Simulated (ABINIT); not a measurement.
# A GW chain in ABINIT: AlN (P6_3mc)

Wanted: ground state, empty states, screening and self-energy for AlN (P6_3mc).

Method: LDA and many-body steps on it, plane waves, in ABINIT 10.8.3.

The database entry behind the starting cell differs from later determinations by our own check (inner coordinate u about 0.002 short), so it need not match the best structure at ambient conditions.

## 1. Set-up

Symmetry: P6_3mc, No. 186, hexagonal system. The conventional cell has a = 3.113 Å, b = 3.113 Å, c = 4.981 Å, α = 90.00°, β = 90.00°, γ = 120.00°. Nearest to Al lie 4 N at 1.89 Å. Nearest to N lie 4 Al at 1.89 Å. Farther neighbours and most contacts between anions are not listed.

The cell and positions come from the Crystallography Open Database and are kept as given unless a step says otherwise.

## 2. Ground state

This step: ABINIT 10.8.3; DFT, LDA, plane waves, norm-conserving pseudopotentials.

The ground-state density comes first.

File run.abi:

```
acell 3*1.0 Angstrom
rprim 
  3.113000000011 -0.000000000003 0.000000000000
  -1.556500000003 2.695937081992 0.000000000000
  0.000000000000 0.000000000000 4.981000000000
ntypat 2
znucl 13 7
natom 4
typat 1 1 2 2
xred 
  0.333333333333 0.666666666667 0.000000000000
  0.666666666667 0.333333333333 0.500000000000
  0.333333333333 0.666666666667 0.380000000000
  0.666666666667 0.333333333333 0.880000000000
pp_dirpath "pseudos"
pseudos "Al.upf, N.upf"
ecut 36
ngkpt 6 6 4
nshiftk 1
shiftk 0 0 0
kptopt 1
chksymbreak 0
nband 14
occopt 1
tolvrs 1e-10
nstep 60
prtwf 0
optforces 0
optstress 0
indata_prefix "in"
outdata_prefix "out"
tmpdata_prefix "tmp"
```

Run with:

```
> OMP_NUM_THREADS=1 mpirun -n 4 abinit run.abi > log
```

Numbers of over 12 decimals in the logs are rounded to 6 here.

Log:

```text
.Version 10.8.3 of ABINIT. v10.8.2 released Aug 2026.

 Symmetries : space group P6_3 m c (#186); Bravais hP (primitive hexag.)
================================================================================
 Values of the parameters that define the memory need of the present run
     intxc =       0    ionmov =       0      iscf =       7    lmnmax =       6
     lnmax =       6     mgfft =      54  mpssoang =       3    mqgrid =    3001
     natom =       4  nloc_mem =       1    nspden =       1   nspinor =       1
    nsppol =       1      nsym =      12    n1xccc =    2501    ntypat =       2
    occopt =       1   xclevel =       1
-    mband =          14        mffmem =           1         mkmem =           6
       mpw =        2934          nfft =       55296          nkpt =          21
================================================================================
  Rough estimation (10% accuracy) of disk space for files :
================================================================================

--------------------------------------------------------------------------------
------------- Echo of variables that govern the present computation ------------
--------------------------------------------------------------------------------
 -outvars: echo values of preprocessed input variables --------
            acell      1.8897261259E+00  1.8897261259E+00  1.8897261259E+00 Bohr

      chksymbreak           0
             ecut      3.60000000E+01 Hartree
-          fftalg         312

              ixc       -1012
              kpt      0.00000000E+00  0.00000000E+00  0.00000000E+00
                       1.66666667E-01  0.00000000E+00  0.00000000E+00
                       3.33333333E-01  0.00000000E+00  0.00000000E+00
                       5.00000000E-01  0.00000000E+00  0.00000000E+00
                       1.66666667E-01  1.66666667E-01  0.00000000E+00
                       3.33333333E-01  1.66666667E-01  0.00000000E+00
                       3.33333333E-01  3.33333333E-01  0.00000000E+00
                       0.00000000E+00  0.00000000E+00  2.50000000E-01
                       1.66666667E-01  0.00000000E+00  2.50000000E-01
   [... 10 further rows ...]
                       3.33333333E-01  1.66666667E-01  5.00000000E-01
                       3.33333333E-01  3.33333333E-01  5.00000000E-01
         kptrlatt        6    0    0      0    6    0      0    0    4
          kptrlen      3.52963046E+01
P           mkmem           6
            natom           4
            nband          14
            ngfft          32      32      54
             nkpt          21
            nstep          60
             nsym          12
           ntypat           2
              occ      2.000000  2.000000  2.000000  2.000000  2.000000  2.000000
                       2.000000  2.000000  0.000000  0.000000  0.000000  0.000000
                       0.000000  0.000000
        optforces           0
        optstress           0
            prtwf           0
            rprim      3.1130000000E+00 -3.0000000000E-12  0.0000000000E+00
[...]
spgroup         186

           tolvrs      1.00000000E-10

             xred      3.3333333333E-01  6.6666666667E-01  1.1102230246E-16
[...]
znucl       13.00000    7.00000

================================================================================

 chkinp: Checking input parameters for consistency.

================================================================================
== DATASET  1 ==================================================================
-   mpi_nproc: 4, omp_nthreads: 1 (-1 if OMP is not activated)

--- !DatasetInfo
iteration_state: {dtset: 1, }
dimensions: {natom: 4, nkpt: 21, mband: 14, nsppol: 1, nspinor: 1, nspden: 1, mpw: 2934, }
cutoff_energies: {ecut:  36.0, pawecutdg:  -1.0, }
electrons: {nelect:   1.60000000E+01, charge:   0.00000000E+00, occopt:   1.00000000E+00, tsmear:   1.00000000E-02, }

 Real(R)+Recip(G) space primitive vectors, cartesian coordinates (Bohr,Bohr^-1):
 R(1)=  5.8827174  0.0000000  0.0000000  G(1)=  0.1699895  0.0981435  0.0000000
 R(2)= -2.9413587  5.0945827  0.0000000  G(2)=  0.0000000  0.1962869  0.0000000
 R(3)=  0.0000000  0.0000000  9.4127258  G(3)=  0.0000000  0.0000000  0.1062392
 Unit cell volume ucvol=  2.8209931E+02 bohr^3
 Angles (23,13,12)=  9.00000000E+01  9.00000000E+01  1.20000000E+02 degrees

 getcut: wavevector=  0.0000  0.0000  0.0000  ngfft=  32  32  54
         ecut(hartree)=     36.000   => boxcut(ratio)=   2.01398

--- Pseudopotential description ------------------------------------------------
- Al Generated using ONCVPSP code by D. R. Hamann
- 13.00000   3.00000  180309                  znucl, zion, pspdat
12 -1012 2 -1 1854                            pspcod,pspxc,lmax,lloc,mmax
     nproj     2     2     2
  pspatm : epsatm=    0.57439143
         --- l  ekb(1:nproj) -->
[...]
pspatm: atomic psp has been read  and splines computed

- N Generated using ONCVPSP code by D. R. Hamann
-  7.00000   5.00000  180309                  znucl, zion, pspdat
12 -1012 1 -1 1058                            pspcod,pspxc,lmax,lloc,mmax
     nproj     2     2     0
  pspatm : epsatm=    5.30777321
         --- l  ekb(1:nproj) -->
[...]
pspatm: atomic psp has been read  and splines computed

   1.88229268E+02                                ecore*ucvol(ha*bohr**3)
--------------------------------------------------------------------------------

_setup2: Arith. and geom. avg. npw (full set) are    2910.285    2910.260

================================================================================

--- !BeginCycle
iteration_state: {dtset: 1, }
solver: {iscf: 7, nstep: 60, nline: 4, wfoptalg: 0, }
tolerances: {tolvrs: 1.00E-10, }

     iter   Etot(hartree)      deltaE(h)  residm     vres2
 ETOT  1  -25.360049001870    -2.536E+01 5.573E-02 9.227E+02
 ETOT  2  -25.419467492625    -5.942E-02 1.610E-02 7.435E+02
 ETOT  3  -25.684981279308    -2.655E-01 1.357E-02 2.073E+00
 ETOT  4  -25.686120860242    -1.140E-03 7.821E-03 9.918E-02
 ETOT  5  -25.686147307159    -2.645E-05 3.235E-03 8.794E-04
 ETOT  6  -25.686147472856    -1.657E-07 2.204E-03 1.237E-04
 ETOT  7  -25.686147526854    -5.400E-08 2.652E-03 8.548E-07
 ETOT  8  -25.686147527106    -2.524E-10 2.193E-03 6.702E-08
 ETOT  9  -25.686147527133    -2.737E-11 1.592E-03 1.788E-09
 ETOT 10  -25.686147527134    -1.069E-12 1.031E-03 1.815E-11

 At SCF step   10       vres2   =  1.81E-11 < tolvrs=  1.00E-10 =>converged.

--- !ResultsGS
iteration_state: {dtset: 1, }
comment   : Summary of ground state results
lattice_vectors:
- [  5.8827174,  -0.0000000,   0.0000000, ]
- [ -2.9413587,   5.0945827,   0.0000000, ]
- [  0.0000000,   0.0000000,   9.4127258, ]
lattice_lengths: [   5.88272,    5.88272,    9.41273, ]
lattice_angles: [ 90.000,  90.000, 120.000, ] # degrees, (23, 13, 12)
lattice_volume:   2.8209931E+02
convergence: {deltae: -1.069E-12, res2:  1.815E-11, residm:  1.031E-03, diffor:  0.000E+00, }
etotal    :  -2.56861475E+01
entropy   :   0.00000000E+00
fermie    :   2.07969323E-01
cartesian_stress_tensor: null
pressure_GPa: null
xred      :
- [  3.3333E-01,   6.6667E-01,   1.1102E-16, Al]
- [  6.6667E-01,   3.3333E-01,   5.0000E-01, Al]
- [  3.3333E-01,   6.6667E-01,   3.8000E-01,  N]
- [  6.6667E-01,   3.3333E-01,   8.8000E-01,  N]
cartesian_forces: null
force_length_stats: {min: null, max: null, mean: null, }

 Integrated electronic density in atomic spheres:
 ------------------------------------------------
 Atom  Sphere_radius  Integrated_density
[...]
4        2.00000          5.34572500
================================================================================

 ----iterations are completed or convergence reached----

 Mean square residual over all n,k,spin=   55.697E-07; max=  10.310E-04
 reduced coordinates (array xred) for    4 atoms
       0.333333333333      0.666666666667      0.000000000000
       0.666666666667      0.333333333333      0.500000000000
       0.333333333333      0.666666666667      0.380000000000
       0.666666666667      0.333333333333      0.880000000000
 rms dE/dt=  0.0000E+00; max dE/dt=  0.0000E+00; dE/dt below (all hartree)
    1       0.000000000000      0.000000000000      0.000000000000
    2       0.000000000000      0.000000000000      0.000000000000
    3       0.000000000000      0.000000000000      0.000000000000
    4       0.000000000000      0.000000000000      0.000000000000

 cartesian coordinates (angstrom) at end:
    1      1.67e-12     1.797291     0.000000
    2      1.556500     0.898646     2.490500
    3      1.67e-12     1.797291     1.892780
    4      1.556500     0.898646     4.383280
 length scales=  1.889726125908  1.889726125908  1.889726125908 bohr
              =  1.000000000000  1.000000000000  1.000000000000 angstroms
 prteigrs : about to open file out_EIG
 Fermi (or HOMO) energy (hartree) =   0.20797   Average Vxc (hartree)=  -0.40307
 Eigenvalues (hartree) for nkpt=  21  k points:
 kpt#   1, nband= 14, wtk=  0.00694, kpt=  0.0000  0.0000  0.0000 (reduced coord)
  -0.34284   -0.26113   -0.01340    0.17723    0.17723    0.20143    0.20143    0.20797
   0.36434    0.44914    0.59278    0.61208    0.61208    0.68432
 prteigrs : prtvol=0 or 1, do not print more k-points.

--- !EnergyTerms
iteration_state     : {dtset: 1, }
comment             : Components of total free energy in Hartree
kinetic             :  1.63935807916451E+01
hartree             :  5.61716888740043E+00
xc                  : -8.49234516615847E+00
Ewald energy        : -2.17432241271520E+01
psp_core            :  6.67244707056834E-01
local_psp           : -1.66983499131039E+01
non_local_psp       : -1.43022270682249E+00
total_energy        : -2.56861475271344E+01
total_energy_eV     : -6.98955681532103E+02
band_energy         :  2.79891230043073E-01

== END DATASET(S) ==============================================================
================================================================================

 -outvars: echo values of variables after computation  --------
           etotal     -2.5686147527E+01
            nband          14
             nkpt          21
          spgroup         186
 [... the other variables as echoed above ...]

 Calculation completed.
```

It took 14 s on 4 MPI ranks of Arm Neoverse N1, shared host; peak memory 0.29 GiB; 55 s of CPU time.

This step gave:

* total energy: -698.9557 eV
* gap: 4.255 eV
* k of the valence top: 0, 0, 0
* k of the conduction bottom: 0, 0, 0
* least direct gap: 4.255 eV

The gap is direct, at Γ.

[end of part 1 of 3]

[Paths, hosts, dates, memory and timing lines, banners, echoed tables and standing remarks are left out of the program output.]

[Logs are printed without paths, hosts, clocks, repeated set-up lines and the standing remarks that a program may print on its own settings, such as how far it seeks lower states.]

[Runs of the session that timed out or met a known fault of the program may be left out.]

[Hosts, paths, dates, database ids (printed as entryN), source tags and the programs' standing remarks are cut or masked in the printed files.]

[G0W0 gaps are taken among the corrected bands and points alone; a level outside them can change the order at an edge.]

[Where the unnamed code stands beside ABINIT at settings called matched, ABINIT's density can come from a denser mesh and the files from another edition; pairs whose starting gaps differed by over 0.03 eV were left out, so agreement reads better than it is.]
